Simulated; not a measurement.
# CrB2: Hubbard U from linear response

Linear response gives U from how a shell's filling answers a small shift of its potential. The runs below do this for CrB2.

Main program and level: unnamed code; functionals named at each step; plane waves, collinear spin, no spin–orbit coupling.

Report form: the programs' logs are mostly left out.

### 1. The structure

It takes space group P6/mmm (No. 191, hexagonal). Conventional cell: a = 2.970 Å, b = 2.970 Å, c = 3.070 Å, α = 90.00°, β = 90.00°, γ = 120.00°. Nearest to Cr lie 12 B at 2.30 Å. B has 3 B at 1.71 Å and 6 Cr at 2.30 Å nearest. Farther neighbours are not listed.

### 2. The magnetic state

The response depends on the magnetic state, so a state is chosen first.

3 starts were run under PBE; the lowest per atom is taken, and its run is shown. Energies are taken at zero occupation width.

File input.yaml:

```yaml
crystal:
  lattice:
    - [2.97, 0.0, 0.0]
    - [-2.97, 5.144190898, 0.0]
    - [0.0, 0.0, 3.07]
  atoms:
    - { symbol: Cr, position: [0.0, 0.0, 0.0], spin: 2.5 }
    - { symbol: Cr, position: [0.0, 0.5, 0.0], spin: -2.5 }
    - { symbol: B, position: [0.333333333, 0.3333333335, 0.5] }
    - { symbol: B, position: [0.333333333, 0.8333333335, 0.5] }
    - { symbol: B, position: [0.666666667, 0.1666666665, 0.5] }
    - { symbol: B, position: [0.666666667, 0.6666666665, 0.5] }
magnetization:
  spin_polarized: true
kpoints:
  mp_grid: { grid: [16, 8, 13] }
hamiltonian:
  xc: pbe
scf:
  occupations: { method: fermi_dirac, width: 0.09 }
output:
  eigenvalues: true
  write_density: true
  write_potential: true
  elf: true
  volumetric_format: npy
```

Started as:

```console
> dft run input.yaml --threads 4 --pin off --max-ram 8192MiB --backend cpu --events-out ev --progress --plain --runs-dir out
```

Wall time 9.7 s (4 threads of Arm Neoverse V2, shared host); peak memory 0.77 GiB.

```
                       start  atoms        final state  energy (meV an atom)
                  parallel +      3      ferromagnetic                  15.4
  compensated q=(0,1/2,0) +−      6  antiferromagnetic                   0.0
compensated q=(0,1/2,1/2) +−      6  antiferromagnetic                  17.9
```

Spin moment in the sphere by atom:

```
atom  spin moment in the sphere (μB)
 Cr1                            1.25
 Cr2                           -1.25
  B3                            0.01
  B4                           -0.01
  B5                           -0.01
  B6                            0.01
```

Spin density of the compensated q=(0,1/2,0) +− start:

Spin density in the ab plane at fractional z = 0.500, with atoms of B within 0.2 Å of it.

Values in units of 1e-2 e/Å³, 24 rows by 15 columns, each cell a mean:
```
 0.8  0.4  0.0 -0.4 -0.7 -0.9 -1.0 -1.0 -1.0 -0.9 -0.7 -0.3  0.0  0.5  0.8
-0.1 -0.4 -0.6 -0.9 -1.0 -1.0 -0.8 -0.9 -1.0 -1.0 -0.8 -0.6 -0.3  0.0  0.0
-0.9 -1.0 -1.2 -1.3 -1.1 -0.7 -0.6 -1.0 -1.3 -1.3 -1.1 -1.0 -0.9 -0.8 -0.8
-1.4 -1.4 -1.3 -1.1 -0.6 -0.2 -0.5 -1.1 -1.3 -1.4 -1.4 -1.5 -1.6 -1.6 -1.5
-1.1 -0.8 -0.4  0.2  0.8  0.7  0.1 -0.5 -0.9 -1.2 -1.7 -2.1 -2.2 -2.0 -1.5
-0.1  0.4  1.1  1.7  1.9  1.5  0.8  0.2 -0.3 -0.9 -1.6 -2.0 -1.9 -1.3 -0.7
 1.0  1.4  1.9  2.2  2.1  1.7  1.2  0.8  0.4 -0.2 -0.9 -1.0 -0.5  0.1  0.6
 1.4  1.6  1.8  1.8  1.7  1.5  1.4  1.3  1.0  0.4  0.0  0.3  0.9  1.2  1.3
 1.0  1.0  1.0  1.0  1.1  1.2  1.3  1.3  1.0  0.5  0.6  1.1  1.3  1.3  1.1
 0.3  0.1  0.2  0.4  0.6  0.9  1.0  1.1  0.9  0.8  0.9  1.0  1.0  0.7  0.5
-0.7 -0.7 -0.4  0.0  0.4  0.7  0.9  1.0  1.0  1.0  0.9  0.8  0.5  0.1 -0.3
-1.2 -1.0 -0.5  0.0  0.4  0.7  0.9  1.1  1.1  0.9  0.7  0.5  0.1 -0.4 -0.9
-0.8 -0.4  0.0  0.4  0.7  0.9  1.0  1.0  1.0  0.9  0.7  0.3  0.0 -0.5 -0.8
 0.1  0.4  0.6  0.9  1.0  1.0  0.8  0.9  1.0  1.0  0.8  0.6  0.3  0.0  0.0
 0.9  1.0  1.2  1.3  1.1  0.7  0.6  1.0  1.3  1.3  1.1  1.0  0.9  0.8  0.8
 1.4  1.4  1.3  1.1  0.6  0.2  0.5  1.1  1.3  1.4  1.4  1.5  1.6  1.6  1.5
 1.1  0.8  0.4 -0.2 -0.8 -0.7 -0.1  0.5  0.9  1.2  1.7  2.1  2.2  2.0  1.5
 0.1 -0.4 -1.1 -1.7 -1.9 -1.5 -0.8 -0.2  0.3  0.9  1.6  2.0  1.9  1.3  0.7
-1.0 -1.4 -1.9 -2.2 -2.1 -1.7 -1.2 -0.8 -0.4  0.2  0.9  1.0  0.5 -0.1 -0.6
-1.4 -1.6 -1.8 -1.8 -1.7 -1.5 -1.4 -1.3 -1.0 -0.4  0.0 -0.3 -0.9 -1.2 -1.3
-1.0 -1.0 -1.0 -1.0 -1.1 -1.2 -1.3 -1.3 -1.0 -0.5 -0.6 -1.1 -1.3 -1.3 -1.1
-0.3 -0.1 -0.2 -0.4 -0.6 -0.9 -1.0 -1.1 -0.9 -0.8 -0.9 -1.0 -1.0 -0.7 -0.5
 0.7  0.7  0.4  0.0 -0.4 -0.7 -0.9 -1.0 -1.0 -1.0 -0.9 -0.8 -0.5 -0.1  0.3
 1.2  1.0  0.5  0.0 -0.4 -0.7 -0.9 -1.1 -1.1 -0.9 -0.7 -0.5 -0.1  0.4  0.9
```
Columns run along a (3.0 Å), rows up along b (5.9 Å). Atoms in or near the plane, at fractional coordinates: B at (0.33, 0.33), B at (0.33, 0.83), B at (0.67, 0.17), B at (0.67, 0.67).

### 3. PBE

A run without U, to see what the plain functional makes of this start.

File input.yaml:

```yaml
crystal:
  lattice:
    - [2.97, 0.0, 0.0]
    - [-2.97, 5.144190898, 0.0]
    - [0.0, 0.0, 3.07]
  atoms:
    - { symbol: Cr, position: [0.0, 0.0, 0.0], spin: 1.4 }
    - { symbol: Cr, position: [0.0, 0.5, 0.0], spin: -1.4 }
    - { symbol: B, position: [0.333333333, 0.3333333335, 0.5] }
    - { symbol: B, position: [0.333333333, 0.8333333335, 0.5] }
    - { symbol: B, position: [0.666666667, 0.1666666665, 0.5] }
    - { symbol: B, position: [0.666666667, 0.6666666665, 0.5] }
magnetization:
  spin_polarized: true
kpoints:
  mp_grid: { grid: [16, 8, 13] }
hamiltonian:
  xc: pbe
scf:
  occupations: { method: fermi_dirac, width: 0.1 }
output:
  eigenvalues: true
```

The job ended after 9.3 s (4 threads; peak memory 0.76 GiB).

Numbers from this step:

```
magnetization  : 0 μB
final state    : antiferromagnetic
largest moment : 1.243 μB
```

### 4. PBE, one cell

The cheapest recipe shifts the site in the one cell.

Edit input.yaml of step 3 so:

```diff
@@ -15,5 +15,8 @@
 kpoints:
-  mp_grid: { grid: [16, 8, 13] }
+  mp_grid: { grid: [12, 6, 9] }
 hamiltonian:
   xc: pbe
+  hubbard:
+    sites: [{ species: Cr, l: d, u_eff: linear-response }]
+    projectors: ortho-atomic
 scf:
```

It took 22 s on 4 threads; peak memory 0.69 GiB.

Site by site:

```
site  electrons  χ₀ (1/eV)  χ (1/eV)  U (eV)
 Cr1      5.081    -0.9724   -0.1498    5.54
 Cr2      5.081    -0.9724   -0.1498    5.54
```

For Cr1 the on-site elements alone give 1/χ₀ − 1/χ = 5.65 eV, the inverses of the full matrices 5.09 eV, and the program reports 5.54 eV, after an interpolation towards a dense mesh that it makes on unshifted meshes and on single cells of several shells. The state, moments and gap printed next belong to the closing SCF at this U.

This step gave:

```
magnetization  : 0 μB
final state    : antiferromagnetic
largest moment : 2.977 μB
```

U on Cr is 5.54 eV. All images of the site are shifted together here, so the value is not converged.

### 5. PBE, q-mesh 2×1×2

A mesh of wavevectors stands for a supercell in which the shifted site is farther from its images.

Edit input.yaml of step 4 so:

```diff
@@ -15,3 +15,3 @@
 kpoints:
-  mp_grid: { grid: [12, 6, 9] }
+  mp_grid: { grid: [12, 6, 10] }
 hamiltonian:
@@ -21,2 +21,3 @@
     projectors: ortho-atomic
+    lr: { qmesh: [2, 1, 2] }
 scf:
```

Wall time 97 s (4 threads); peak memory 1.1 GiB; 6.3 min of CPU time.

Bare and screened response, and U:

```
site  electrons  χ₀ (1/eV)  χ (1/eV)  U (eV)
 Cr1      5.081     -1.346   -0.1601    5.48
 Cr2      5.081     -1.346   -0.1601    5.48
```

For Cr1 the on-site elements alone give 1/χ₀ − 1/χ = 5.50 eV, the inverses of the full matrices 5.36 eV, and the program reports 5.48 eV, after an interpolation towards a dense mesh that it makes on unshifted meshes and on single cells of several shells. The state, moments and gap printed next belong to the closing SCF at this U.

Numbers from this step:

```yaml
magnetization: 0 μB
final_state: antiferromagnetic
largest_moment: 2.97 μB
```

U on Cr is 5.48 eV here against 5.54 eV (-0.9 %) in the run that differs in the way the response is sampled and in its k-mesh (PBE, one cell), at 4.4 times its CPU time.

### 6. PBE, q-mesh 2×2×2

This input is changed on purpose, to see how the response run answers a poor choice.

Edit input.yaml of step 5 so:

```diff
@@ -15,3 +15,3 @@
 kpoints:
-  mp_grid: { grid: [12, 6, 10] }
+  mp_grid: { grid: [16, 8, 14] }
 hamiltonian:
@@ -21,5 +21,7 @@
     projectors: ortho-atomic
-    lr: { qmesh: [2, 1, 2] }
+    lr: { qmesh: [2, 2, 2] }
+    lr_supercell: 2
 scf:
   occupations: { method: fermi_dirac, width: 0.1 }
+  max_iter: 100
 output:
```

Wall time 0.02 s (4 threads); peak memory 0.031 GiB.

The program refused the input before any cycle.

The program's message: “Error: hamiltonian.hubbard.lr.qmesh with hamiltonian.hubbard.lr_supercell — the two are ways to one end, a shift with its images far off; keep one of them”

The fault put into the input: a supercell beside a q mesh.

### 7. PBE, shifted q-mesh 2×1×2

A mesh of wavevectors stands for a supercell in which the shifted site is farther from its images; shifted off q = 0, it leaves out the wavevector at which all images move together.

Edit input.yaml of step 6 so:

```diff
@@ -15,3 +15,3 @@
 kpoints:
-  mp_grid: { grid: [16, 8, 14] }
+  mp_grid: { grid: [12, 6, 12] }
 hamiltonian:
@@ -21,7 +21,5 @@
     projectors: ortho-atomic
-    lr: { qmesh: [2, 2, 2] }
-    lr_supercell: 2
+    lr: { qmesh: [2, 1, 2], qmesh_shift: [0.5, 0.5, 0.5] }
 scf:
   occupations: { method: fermi_dirac, width: 0.1 }
-  max_iter: 100
 output:
```

It took 2.5 min on 4 threads; peak memory 3.5 GiB.

Bare and screened response, and U:

```
site  electrons  χ₀ (1/eV)  χ (1/eV)  U (eV)
 Cr1      5.081     -1.534   -0.1594    5.63
 Cr2      5.081     -1.534   -0.1594    5.63
```

For Cr1 the on-site elements alone give 1/χ₀ − 1/χ = 5.62 eV, the inverses of the full matrices 5.63 eV, and the program reports 5.63 eV. The state, moments and gap printed next belong to the closing SCF at this U.

Numbers from this step:

```
magnetization  : 0 μB
final state    : antiferromagnetic
largest moment : 2.996 μB
```

U on Cr is 5.63 eV here against 5.48 eV (+3 %) in the run that differs in the way the response is sampled and in its k-mesh (PBE, q-mesh 2×1×2), at 1.6 times its CPU time. Only one of the two values carries the program's interpolation, which is part of the difference.

### 8. PBE, one cell, self-consistent

The one-shot value comes from a state without U, which may be far from the corrected one. Cycling feeds each U back until it stands.

Edit input.yaml of step 7 so:

```diff
@@ -15,3 +15,3 @@
 kpoints:
-  mp_grid: { grid: [12, 6, 12] }
+  mp_grid: { grid: [12, 6, 9] }
 hamiltonian:
@@ -19,5 +19,5 @@
   hubbard:
-    sites: [{ species: Cr, l: d, u_eff: linear-response }]
+    sites: [{ species: Cr, l: d, u_eff: self-consistent }]
     projectors: ortho-atomic
-    lr: { qmesh: [2, 1, 2], qmesh_shift: [0.5, 0.5, 0.5] }
+    lr: { max_cycles: 12 }
 scf:
```

Elapsed: 50 s, on 4 threads; peak memory 0.65 GiB; 3.3 min of CPU time.

U by cycle:

```
cycle  U put in (eV)  largest change (eV)
    1              0                  5.5
    2           5.54                 0.46
    3           5.07                0.039
    4           5.04               0.0015
```

Site by site:

```
site  electrons  χ₀ (1/eV)  χ (1/eV)  U (eV)
 Cr1      4.878    -0.3750   -0.1289    5.03
 Cr2      4.878    -0.3750   -0.1289    5.03
```

For Cr1 the on-site elements alone give 1/χ₀ − 1/χ = 5.09 eV, the inverses of the full matrices 4.85 eV, and the program reports 5.03 eV, after an interpolation towards a dense mesh that it makes on unshifted meshes and on single cells of several shells. The state, moments and gap printed next belong to the closing SCF at this U.

Read from the output:

```yaml
magnetization: 0 μB
final_state: antiferromagnetic
largest_moment: 2.884 μB
```

U on Cr is 5.03 eV here against 5.54 eV (-9 %) in the run that differs in self-consistency alone (PBE, one cell), at 2.3 times its CPU time. Both come from one cell, whose images are shifted too.

### 9. PBE, q-mesh 2×1×2, atomic projectors

The orbitals on which electrons are counted define U, so another set of projectors gives another number.

Edit input.yaml of step 8 so:

```diff
@@ -15,3 +15,3 @@
 kpoints:
-  mp_grid: { grid: [12, 6, 9] }
+  mp_grid: { grid: [12, 6, 10] }
 hamiltonian:
@@ -19,5 +19,5 @@
   hubbard:
-    sites: [{ species: Cr, l: d, u_eff: self-consistent }]
-    projectors: ortho-atomic
-    lr: { max_cycles: 12 }
+    sites: [{ species: Cr, l: d, u_eff: linear-response }]
+    projectors: atomic
+    lr: { qmesh: [2, 1, 2] }
 scf:
```

The job ended after 1.7 min (4 threads; peak memory 1.1 GiB).

Bare and screened response, and U:

```
site  electrons  χ₀ (1/eV)  χ (1/eV)  U (eV)
 Cr1      6.441     -1.055   -0.2110    3.77
 Cr2      6.441     -1.055   -0.2110    3.77
```

For Cr1 the on-site elements alone give 1/χ₀ − 1/χ = 3.79 eV, the inverses of the full matrices 3.67 eV, and the program reports 3.77 eV, after an interpolation towards a dense mesh that it makes on unshifted meshes and on single cells of several shells. The state, moments and gap printed next belong to the closing SCF at this U.

Numbers from this step:

```yaml
magnetization: 0 μB
final_state: antiferromagnetic
largest_moment: 2.29 μB
```

U on Cr is 3.77 eV here against 5.48 eV (-31 %) in the run that differs in the projectors alone (PBE, q-mesh 2×1×2), at 1.1 times its CPU time.

### 10. PBE, q-mesh 2×1×2, occupation width 0.01 eV

A mesh of wavevectors stands for a supercell in which the shifted site is farther from its images. Changed on purpose: occupation width 0.01 eV.

Edit input.yaml of step 9 so:

```diff
@@ -20,6 +20,6 @@
     sites: [{ species: Cr, l: d, u_eff: linear-response }]
-    projectors: atomic
+    projectors: ortho-atomic
     lr: { qmesh: [2, 1, 2] }
 scf:
-  occupations: { method: fermi_dirac, width: 0.1 }
+  occupations: { method: fermi_dirac, width: 0.01 }
 output:
```

Wall time 1.7 min (4 threads); peak memory 1.1 GiB; 6.6 min of CPU time.

Bare and screened response, and U:

```
site  electrons  χ₀ (1/eV)  χ (1/eV)  U (eV)
 Cr1      5.084     -1.377   -0.1600    5.50
 Cr2      5.084     -1.377   -0.1600    5.50
```

For Cr1 the on-site elements alone give 1/χ₀ − 1/χ = 5.52 eV, the inverses of the full matrices 5.37 eV, and the program reports 5.50 eV, after an interpolation towards a dense mesh that it makes on unshifted meshes and on single cells of several shells. The state, moments and gap printed next belong to the closing SCF at this U.

This step gave:

```
magnetization  : 0 μB
final state    : antiferromagnetic
largest moment : 2.96 μB
```

U on Cr is 5.50 eV here against 5.48 eV (+0.3 %) in the run that differs in the settings alone (PBE, q-mesh 2×1×2), at 1.0 times its CPU time.

### 11. PBE, q-mesh 4×2×3

Edit input.yaml of step 10 so:

```diff
@@ -15,3 +15,3 @@
 kpoints:
-  mp_grid: { grid: [12, 6, 10] }
+  mp_grid: { grid: [12, 6, 9] }
 hamiltonian:
@@ -21,5 +21,5 @@
     projectors: ortho-atomic
-    lr: { qmesh: [2, 1, 2] }
+    lr: { qmesh: [4, 2, 3] }
 scf:
-  occupations: { method: fermi_dirac, width: 0.01 }
+  occupations: { method: fermi_dirac, width: 0.1 }
 output:
```

Run time: 6 min. Hardware: 4 threads; peak memory 2.7 GiB.

Bare and screened response, and U:

```
site  electrons  χ₀ (1/eV)  χ (1/eV)  U (eV)
 Cr1      5.081     -1.503   -0.1597    5.60
 Cr2      5.081     -1.503   -0.1597    5.60
```

For Cr1 the on-site elements alone give 1/χ₀ − 1/χ = 5.60 eV, the inverses of the full matrices 5.58 eV, and the program reports 5.60 eV, after an interpolation towards a dense mesh that it makes on unshifted meshes and on single cells of several shells. The state, moments and gap printed next belong to the closing SCF at this U.

This step gave:

```
magnetization  : 0 μB
final state    : antiferromagnetic
largest moment : 2.988 μB
```

U on Cr is 5.60 eV here against 5.54 eV (+1 %) in the run that differs in the way the response is sampled alone (PBE, one cell), at 16 times its CPU time.

### 12. PBE, supercell ×2

An explicit supercell repeats the cell in place of a mesh of wavevectors.

Edit input.yaml of step 11 so:

```diff
@@ -15,3 +15,3 @@
 kpoints:
-  mp_grid: { grid: [12, 6, 9] }
+  mp_grid: { grid: [12, 6, 10] }
 hamiltonian:
@@ -21,3 +21,3 @@
     projectors: ortho-atomic
-    lr: { qmesh: [4, 2, 3] }
+    lr_supercell: 2
 scf:
```

Wall time 13 min (4 threads); peak memory 6.5 GiB.

The result:

```
site  electrons  U (eV)
 Cr1      5.081    5.55
 Cr2      5.081    5.55
```

This step gave:

- magnetization: 0 μB
- final state: antiferromagnetic
- largest moment: 2.982 μB

U on Cr is 5.55 eV here against 5.48 eV (+1 %) in the run that differs in the way the response is sampled alone (PBE, q-mesh 2×1×2), at 8.5 times its CPU time.

The run warns that the state on which the response was measured is in doubt.

### 13. PBE, q-mesh 2×1×2, self-consistent

Edit input.yaml of step 12 so:

```diff
@@ -19,5 +19,5 @@
   hubbard:
-    sites: [{ species: Cr, l: d, u_eff: linear-response }]
+    sites: [{ species: Cr, l: d, u_eff: self-consistent }]
     projectors: ortho-atomic
-    lr_supercell: 2
+    lr: { qmesh: [2, 1, 2], max_cycles: 10 }
 scf:
```

Elapsed: 5.4 min, on 4 threads; peak memory 1.2 GiB.

U by cycle:

```
cycle  U put in (eV)  largest change (eV)
    1              0                  5.5
    2           5.48                0.087
    3           5.40                0.016
    4           5.38               0.0027
```

Bare and screened response, and U:

```
site  electrons  χ₀ (1/eV)  χ (1/eV)  U (eV)
 Cr1      4.867    -0.4530   -0.1314    5.38
 Cr2      4.867    -0.4530   -0.1314    5.38
```

For Cr1 the on-site elements alone give 1/χ₀ − 1/χ = 5.40 eV, the inverses of the full matrices 5.31 eV, and the program reports 5.38 eV, after an interpolation towards a dense mesh that it makes on unshifted meshes and on single cells of several shells. The state, moments and gap printed next belong to the closing SCF at this U.

Numbers from this step:

| Item | Value |
| --- | --- |
| magnetization | 0 μB |
| final state | antiferromagnetic |
| largest moment | 2.95 μB |

U on Cr is 5.38 eV here against 5.48 eV (-2 %) in the run that differs in self-consistency alone (PBE, q-mesh 2×1×2), at 3.3 times its CPU time.

### 14. Side by side

```
                                        run   k-mesh  state of the response  U(Cr) (eV)  largest moment at that U (μB)  CPU time
                                        PBE  16×8×13                      -           0                           1.24      34 s
                              PBE, one cell   12×6×9           chosen order        5.54                           2.98      87 s
                          PBE, q-mesh 2×1×2  12×6×10           chosen order        5.48                           2.97   6.3 min
                  PBE, shifted q-mesh 2×1×2  12×6×12           chosen order        5.63                           3.00    10 min
             PBE, one cell, self-consistent   12×6×9           chosen order        5.03                           2.88   3.3 min
       PBE, q-mesh 2×1×2, atomic projectors  12×6×10           chosen order        3.77                           2.29   6.8 min
PBE, q-mesh 2×1×2, occupation width 0.01 eV  12×6×10           chosen order        5.50                           2.96   6.6 min
                          PBE, q-mesh 4×2×3   12×6×9           chosen order        5.60                           2.99    24 min
                          PBE, supercell ×2  12×6×10           chosen order        5.55                           2.98    54 min
         PBE, q-mesh 2×1×2, self-consistent  12×6×10           chosen order        5.38                           2.95    21 min
```

### 15. What came out

```
U(Cr), one-shot value on the finest mesh : 5.60 eV
U(Cr), self-consistent (q-mesh 2×1×2)    : 5.38 eV
range of U(Cr) over these recipes        : 3.77 to 5.63 eV
```

What this shows: Linear response puts U for Cr in CrB2 at 5.6 eV (PBE, q-mesh 4×2×3), and the recipes tried spread from 3.8 to 5.6 eV. The cheapest one-shot value (PBE, one cell) is 5.54 eV and that on the finest mesh (PBE, q-mesh 4×2×3) 5.60 eV, -1 % apart, at 16 times the CPU time. Iterating U to self-consistency took 4 cycles and ends at 5.38 eV, against 5.48 eV in one shot on the same sampling. The magnetic states on which the responses were measured: chosen order; 3 starts finished among the 3 run to choose the order.

[Logs and program files are shortened in this print: banners, set-up blocks, solver, clock and traceback lines can be left out without a mark of their own.]

[Logs are printed without paths, hosts, clocks, repeated set-up lines and the standing remarks that a program may print on its own settings, such as how far it seeks lower states.]

[Hosts, paths, dates, database ids (printed as entryN), source tags and the programs' standing remarks are cut or masked in the printed files.]

[Where a cell is said to come from a database of computed structures, the database is the Materials Project.]
